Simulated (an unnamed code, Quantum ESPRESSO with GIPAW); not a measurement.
## 43Ca and 35Cl NMR of CaCl2, calculated

Wanted: NMR shieldings for each site of CaCl2.

Main program and level: Quantum ESPRESSO with GIPAW 8.0dev (patched build); DFT, PBEsol, plane-wave PAW (pslibrary 1.0.0 recipes), scalar-relativistic, GIPAW; a patched development version of the program.

## (1) Starting point

It takes space group Fm-3m (No. 225, cubic). The conventional cell has a = 6.710 Å, b = 6.710 Å, c = 6.710 Å, α = 90.00°, β = 90.00°, γ = 90.00°. Nearest to Ca lie 8 Cl at 2.91 Å. Cl has 4 Ca at 2.91 Å nearest. Farther neighbours and most contacts between anions are not listed.

The cell is a computed entry of the Materials Project; it need not be the form that is stable at ambient conditions.

## (2) Self-consistent run

GIPAW is a response on top of the ground state, so the wavefunctions come first. Their errors pass straight into the induced current, hence the tight threshold. No empty states are asked for: the response is solved without them. The mesh has a spacing of 0.33 Å⁻¹ at most. The PAW files were made with ld1.x from the pslibrary 1.0.0 recipes, with GIPAW reconstruction switched on.

scf.in reads:

```
&control
  calculation = 'scf'
  prefix = 'x'
  outdir = './tmp/'
  pseudo_dir = './'
/
&system
  ibrav = 0
  nat = 3
  ntyp = 2
  ecutwfc = 55
  ecutrho = 330
  nbnd = 12
/
&electrons
  conv_thr = 1.0d-10
  mixing_beta = 0.7
  electron_maxstep = 100
/
ATOMIC_SPECIES
  Ca 40.078 Ca.pbesol-spn-kjpaw_psl.1.0.0-gipaw.UPF
  Cl 35.450 Cl.pbesol-n-kjpaw_psl.1.0.0-gipaw.UPF
CELL_PARAMETERS angstrom
  0.00000000 3.35497126 3.35497126
  3.35497126 0.00000000 3.35497126
  3.35497126 3.35497126 0.00000000
ATOMIC_POSITIONS crystal
  Ca 0.00000000 0.00000000 0.00000000
  Cl 0.75000000 0.75000000 0.75000000
  Cl 0.25000000 0.25000000 0.25000000
K_POINTS automatic
  5 5 5 0 0 0
```

Command:

```bash
> mpirun -np 4 pw.x -nk 4 -in scf.in > scf.out
```

The program printed:

```text
using ibrav=0 with symmetry is DISCOURAGED, use correct ibrav instead

     bravais-lattice index     =            0
     lattice parameter (alat)  =       8.9661  a.u.
     unit-cell volume          =     509.6746 (a.u.)^3
     number of atoms/cell      =            3
     number of atomic types    =            2
     number of electrons       =        24.00
     number of Kohn-Sham states=           12
     kinetic-energy cutoff     =      55.0000  Ry
     charge density cutoff     =     330.0000  Ry
     scf convergence threshold =      1.0E-10
     mixing beta               =       0.7000
     number of iterations used =            8  plain     mixing
     Exchange-correlation= SLA-PW-PSX-PSC
                           (   1   4  10   8   0   0   0)
[...]
Ca               10.00    40.07800     Ca( 1.00)
     Cl                7.00    35.45000     Cl( 1.00)

     48 Sym. Ops., with inversion, found
[...]
number of k points=    10
[...]
Dense  grid:    51445 G-vectors     FFT dimensions: (  54,  54,  54)

     Smooth grid:    27941 G-vectors     FFT dimensions: (  45,  45,  45)

     Check: negative core charge=   -0.000002

     Initial potential from superposition of free atoms

     starting charge      23.9954, renormalised to      24.0000
     Starting wfcs are   16 randomized atomic wfcs

     Self-consistent Calculation

     iteration #  1     ecut=    55.00 Ry     beta= 0.70
     Davidson diagonalization with overlap
     ethr =  1.00E-02,  avg # of iterations =  1.5

     Threshold (ethr) on eigenvalues was too large:
     Diagonalizing with lowered threshold

     Davidson diagonalization with overlap
     ethr =  4.62E-04,  avg # of iterations =  5.5

     total energy              =    -288.10828510 Ry
     estimated scf accuracy    <       0.07255002 Ry

     iteration #  2     ecut=    55.00 Ry     beta= 0.70
     Davidson diagonalization with overlap
     ethr =  3.02E-04,  avg # of iterations =  5.0

     total energy              =    -288.14004862 Ry
     estimated scf accuracy    <       0.01964750 Ry

     iteration #  3     ecut=    55.00 Ry     beta= 0.70
[...]
total energy              =    -288.14351379 Ry
     estimated scf accuracy    <       0.00164500 Ry

[...]
c_bands: 4 eigenvalues not converged on the other pools
[...]
total energy              =    -288.14596451 Ry
[...]
iteration # 16     ecut=    55.00 Ry     beta= 0.70
     Davidson diagonalization with overlap
     ethr =  4.81E-13,  avg # of iterations =  5.8

     total energy              =    -288.14596451 Ry
     estimated scf accuracy    <          1.1E-10 Ry

     iteration # 17     ecut=    55.00 Ry     beta= 0.70
     Davidson diagonalization with overlap
     ethr =  4.38E-13,  avg # of iterations =  2.0

     End of self-consistent calculation
     [one-electron energies left out]

!    total energy              =    -288.14596451 Ry
     total all-electron energy =     -3202.865449 Ry
     estimated scf accuracy    <          2.2E-11 Ry

     The total energy is the sum of the following terms:
     one-electron contribution =     -39.14435781 Ry
     hartree contribution      =      28.91999938 Ry
     xc contribution           =     -33.52884989 Ry
     ewald contribution        =     -97.72422020 Ry
     one-center paw contrib.   =    -146.66853600 Ry

     convergence has been achieved in  17 iterations
[...]
JOB DONE.
```

The job ended after 17 s (4 MPI ranks of Arm Neoverse V1, shared host; peak memory 0.58 GiB).

It converged in 17 cycles to an estimated accuracy of 2e-11 Ry, on 10 irreducible k-points.

## (3) Magnetic response

A uniform field breaks periodicity, so gipaw.x applies it as a wave of small q and takes the limit. It solves for the first-order states, builds the induced current and gets the field at each nucleus by Biot–Savart; the PAW spheres add what the smooth waves miss near the nuclei. pawproj makes the reconstruction use the PAW data sets' own projectors.

nmr.in reads:

```
&inputgipaw
  job = 'nmr'
  prefix = 'x'
  tmp_dir = './tmp/'
  restart_mode = 'from_scratch'
  verbosity = 'low'
  q_gipaw = 0.01
  spline_ps = .true.
  conv_threshold = 1.0d-14
  use_nmr_macroscopic_shape = .false.
  pawproj(1) = .true.
  pawproj(2) = .true.
/
```

Command:

```bash
> mpirun -np 4 gipaw.x -in nmr.in > nmr.out
```

The program printed:

```text
[banner, memory and clock lines left out]
[a note of our patched build left out]

     Parallelizing q-star over 1 images

     IMPORTANT: XC functional enforced from input :
     Exchange-correlation= PBESOL
                           (   1   4  10   8   0   0   0)
     Any further DFT definition will be discarded
     Please, verify this is what you really want

     Check: negative core charge=   -0.000002
[...]
projs nearly linearly dependent: l=0  n1,n2= 1, 2  s=  0.99168239
[...]
alpha_pv=     77.7336 eV

     spline_ps is .false., expect some extrapolation errors

     q-space interpolation up to    66.00 Rydberg

     GIPAW job: nmr
     NMR macroscopic correction: no
[...]
Computing the magnetic susceptibility     isolve=0    ethr=  0.1000E-13
     Starting from scratch
     k-point #    1 of    10      pool #  1    cpu time:       0.9
[...]
End of magnetic susceptibility calculation

     f-sum rule (1st term):
           -25.7228         -0.0000         -0.0000
            -0.0000        -25.7228          0.0000
            -0.0000          0.0000        -25.7228

     f-sum rule (2nd term):
            -0.5666         -0.0000         -0.0000
            -0.0000         -0.5666          0.0000
            -0.0000          0.0000         -0.5666

     f-sum rule (should be   -26.2897):
           -26.2894         -0.0000         -0.0000
            -0.0000        -26.2894          0.0000
            -0.0000          0.0000        -26.2894

[... susceptibilities left out ...]
     Contributions to the NMR chemical shifts: -------------------------------

     Macroscopic shape contribution in ppm:                    0.00
             0.0000          0.0000          0.0000
             0.0000          0.0000          0.0000
             0.0000          0.0000          0.0000

     Core contribution in ppm:

     Atom  1  Ca  pos: (  0.000000  0.000000  0.000000)  core sigma:        1264.01
     Atom  2  Cl  pos: (  1.060660  1.060660  1.060660)  core sigma:        1049.87
     Atom  3  Cl  pos: (  0.353553  0.353553  0.353553)  core sigma:        1049.87

     Bare contribution in ppm:

     Atom  1  Ca  pos: (  0.000000  0.000000  0.000000)  bare sigma:          96.09
[...]
Atom  2  Cl  pos: (  1.060660  1.060660  1.060660)  bare sigma:          54.96
[...]
Atom  3  Cl  pos: (  0.353553  0.353553  0.353553)  bare sigma:          54.96
[...]
Diamagnetic contribution in ppm:

     Atom  1  Ca  pos: (  0.000000  0.000000  0.000000)  dia sigma:          -3.49
[...]
Atom  2  Cl  pos: (  1.060660  1.060660  1.060660)  dia sigma:          -7.97
[...]
Atom  3  Cl  pos: (  0.353553  0.353553  0.353553)  dia sigma:          -7.97
[...]
Paramagnetic contribution in ppm:

     Atom  1  Ca  pos: (  0.000000  0.000000  0.000000)  para sigma:        -532.79
[...]
Atom  2  Cl  pos: (  1.060660  1.060660  1.060660)  para sigma:        -591.17
[...]
Atom  3  Cl  pos: (  0.353553  0.353553  0.353553)  para sigma:        -591.17
[...]
Paramagnetic US occ-occ contribution in ppm:

     Atom  1  Ca  pos: (  0.000000  0.000000  0.000000)  para_oo sigma:          -0.69
[...]
Atom  2  Cl  pos: (  1.060660  1.060660  1.060660)  para_oo sigma:           0.68
[...]
Atom  3  Cl  pos: (  0.353553  0.353553  0.353553)  para_oo sigma:           0.68
[...]
Paramagnetic US L_R Q_R contribution in ppm:

     Atom  1  Ca  pos: (  0.000000  0.000000  0.000000)  para_lq sigma:         277.63
[...]
Atom  2  Cl  pos: (  1.060660  1.060660  1.060660)  para_lq sigma:         152.01
[...]
Atom  3  Cl  pos: (  0.353553  0.353553  0.353553)  para_lq sigma:         152.01
[...]
Total NMR chemical shifts in ppm: ---------------------------------------
     (adopting the Simpson convention for anisotropy and asymmetry)-----------

     Atom  1  Ca  pos: (  0.000000  0.000000  0.000000)  Total sigma:        1100.76
          1100.7615         -0.0000         -0.0000
            -0.0000       1100.7615         -0.0000
            -0.0000         -0.0000       1100.7615

     Ca      1    anisotropy:     -0.00    eta:    0.0000
[...]
Atom  2  Cl  pos: (  1.060660  1.060660  1.060660)  Total sigma:         658.38
           658.3751          0.0000          0.0000
             0.0000        658.3751          0.0000
             0.0000          0.0000        658.3751

     Cl      2    anisotropy:      0.00    eta:    0.0000
[...]
Atom  3  Cl  pos: (  0.353553  0.353553  0.353553)  Total sigma:         658.38
[... its tensor is left out ...]
```

Run time: 96 s. Hardware: 4 MPI ranks; peak memory 0.33 GiB; 6.4 min of CPU time.

The f-sum rule is met to 3.0e-4 of 26.3 (0.001 %). Converged shieldings require that this miss be small, but a small miss does not prove them.

From the symmetric part of each tensor, with principal values σ11 ≤ σ22 ≤ σ33: σ_iso is their mean, the span is σ33 − σ11 and the skew 3(σ_iso − σ22)/span. (gipaw.x prints an anisotropy in another convention.)

```csv
site,atom no.,atoms in cell,σ_iso (ppm),span (ppm),skew
Ca,1,1,1101,0,-
Cl,2,2,658.4,0.0,-
```

The macroscopic shape term is switched off. For a spherical sample the valence susceptibility of this run would add about 9 ppm to every site, a rough estimate, since the susceptibility converges slowly and lacks part of the PAW terms. Differences within the crystal don't depend on it, but shieldings of different compounds can't be compared to better than a few ppm without it.

Ca and Cl sit on cubic site symmetry, where the tensor must be isotropic.

The quadrupolar nuclei (43Ca and 35Cl) sit on sites where the field gradient vanishes by symmetry, so they have no quadrupolar coupling.

## (4) NMR parameters by site

A shielding is counted from the bare nucleus and a shift from a reference compound, with the opposite sign. A fitted line does better than one reference, as its slope takes up part of the functional's error.

Reference lines, from the same functional and files: 43Ca: δ = (1119 − σ) / 1.205, zero at aqueous Ca2+, fitted to 4 measured values, from CaCrO4, Ca(OH)2, CaSO4·2H2O and CaO, with a scatter of 3.1 ppm r.m.s. (this compound left out), with σ taken with the shape term of a sphere (8.9 ppm here). Kinds of site that fitted badly were split off after the misses were seen, so the scatter is that of the points kept.

Covalently bonded atoms count as neighbours within 1.18 times the sum of their radii. Otherwise a cation's neighbours lie within 1.2 times its shortest bond (1.3 for large cations, each anion's radius taken off where they differ), and an anion's are the cations that count it.

```csv
site,atom no.,atoms in cell,surroundings,bonds (Å),δ_iso (ppm)
Ca,1,1,CaCl8,2.905,8
Cl,2,2,bound to Ca4,2.905,-
```

Simulated spectrum, 43Ca fast MAS, 9.4 T (27.0 MHz), lines broadened by 3 ppm; rigid lattice, with dipolar and J couplings and satellite transitions left out: a single narrow line at 8 ppm.

## (5) What the settings change

Each row names what was changed: another mesh tests the sampling of the zone; another functional shows how far the paramagnetic term hangs on the exchange-correlation form.

Changes of σ_iso (ppm) against the run above (PBEsol, cutoffs 55 and 330 Ry, mesh 5×5×5, 7.5 min). Times are CPU times of pw.x and gipaw.x together, on 4 MPI ranks of Arm Neoverse V1, shared host; on a shared host they are rough. A run is marked as doubtful where the f-sum miss passes 0.015 electrons, or that much for each three atoms in larger cells (with Tl, Pb, Hg, Bi or Sn a third of that, or a mesh spacing over 0.26 Å⁻¹), or where the susceptibility is unphysically large.

```csv
run,CPU time,f-sum miss,Ca,Cl
mesh 6×6×6,12 min,6.0e-4,+0.1,+0.6
mesh 3×3×3 (marked),3.6 min,0.028,-4.9,-26.1
BLYP,7.4 min,5.0e-4,+5.5,+14.9
LDA,6.8 min,3.0e-4,-20.7,-39.4
```

The largest move is -39.4 ppm, on Cl, from LDA.

## (6) A run with a fault

For contrast, the same job on a spoilt input.

scf.in: that of step 2 with these lines changed.

```diff
@@ -10,4 +10,4 @@
   ntyp = 2
-  ecutwfc = 55
-  ecutrho = 330
+  ecutwfc = 25
+  ecutrho = 280
   nbnd = 12
```

Command:

```bash
> mpirun -np 4 pw.x -nk 4 -in scf.in > scf.out
```

This SCF reached its threshold; then the response:

nmr.in is that of step 3.

Command:

```bash
> mpirun -np 4 gipaw.x -in nmr.in > nmr.out
```

The program printed:

```text
[banner, memory and clock lines left out]
[a note of our patched build left out]

     Parallelizing q-star over 1 images

     IMPORTANT: XC functional enforced from input :
     Exchange-correlation= PBESOL
                           (   1   4  10   8   0   0   0)
     Any further DFT definition will be discarded
     Please, verify this is what you really want

     Check: negative core charge=   -0.000006
[...]
projs nearly linearly dependent: l=0  n1,n2= 1, 2  s=  0.99168239
[...]
alpha_pv=     78.0872 eV

     spline_ps is .false., expect some extrapolation errors

     q-space interpolation up to    30.00 Rydberg

     GIPAW job: nmr
     NMR macroscopic correction: no
[...]
Computing the magnetic susceptibility     isolve=0    ethr=  0.1000E-13
     Starting from scratch
     k-point #    1 of    10      pool #  1    cpu time:       0.8
[...]
End of magnetic susceptibility calculation

     f-sum rule (1st term):
           -25.5644         -0.0000         -0.0000
[...]
Atom  2  Cl  pos: (  1.060660  1.060660  1.060660)  para_oo sigma:           0.61
[...]
Atom  3  Cl  pos: (  0.353553  0.353553  0.353553)  para_oo sigma:           0.61
[...]
Paramagnetic US L_R Q_R contribution in ppm:

     Atom  1  Ca  pos: (  0.000000  0.000000  0.000000)  para_lq sigma:         118.39
[...]
Atom  2  Cl  pos: (  1.060660  1.060660  1.060660)  para_lq sigma:         149.21
[...]
Atom  3  Cl  pos: (  0.353553  0.353553  0.353553)  para_lq sigma:         149.21
[...]
Total NMR chemical shifts in ppm: ---------------------------------------
     (adopting the Simpson convention for anisotropy and asymmetry)-----------

     Atom  1  Ca  pos: (  0.000000  0.000000  0.000000)  Total sigma:        1211.48
[...]
Ca      1    anisotropy:      0.00    eta:    0.0000
[...]
Atom  2  Cl  pos: (  1.060660  1.060660  1.060660)  Total sigma:         679.69
[...]
Cl      2    anisotropy:      0.00    eta:    0.0000
[...]
Atom  3  Cl  pos: (  0.353553  0.353553  0.353553)  Total sigma:         679.69
[...]
```

The job ended after 29 s (4 MPI ranks; peak memory 0.31 GiB; 1.9 min of CPU time).

The run ends without an error, but the fault (a cutoff far too low) moves σ_iso of Ca by +110.7 ppm (both without the shape term); the f-sum rule is missed by 0.14 electrons. Its numbers are not to be used. The PAW projectors and the first-order states are not held by so few waves.

## (7) What came out

```
43Ca shift                        : 8 ppm
35Cl shielding without shape term : 658.4 ppm
```

In words: 43Ca has one site (CaCl8), with isotropic shift 8 ppm. Going to mesh 6×6×6 changes no isotropic shielding by more than 0.65 ppm, so the main run is converged in that respect. A higher cutoff was not carried through on these files. The largest change with the functional is 39.4 ppm in absolute shielding; part of that drops out once each functional has its own reference line. This build of gipaw.x prints that it is not audited and that its numbers are no references by themselves. It also reports spline_ps as false although the input sets it; why was not traced. pw.x warned of eigenvalues not converged in some cycles of 2 ground-state runs, which then met the threshold. 1 further run of this session failed or came with warnings and is not shown (1 ended with a warning from the program).

[Banner, clock, file and message-heading lines were taken out of the pw.x and gipaw.x logs.]

[Logs are printed without paths, hosts, clocks, repeated set-up lines and the standing remarks that a program may print on its own settings, such as how far it seeks lower states.]

[Hosts, paths, dates, database ids (printed as entryN), source tags and the programs' standing remarks are cut or masked in the printed files.]

[Where no reference line passes its bar on scatter, no shift is given, so a measured shift of this compound may stand uncompared.]
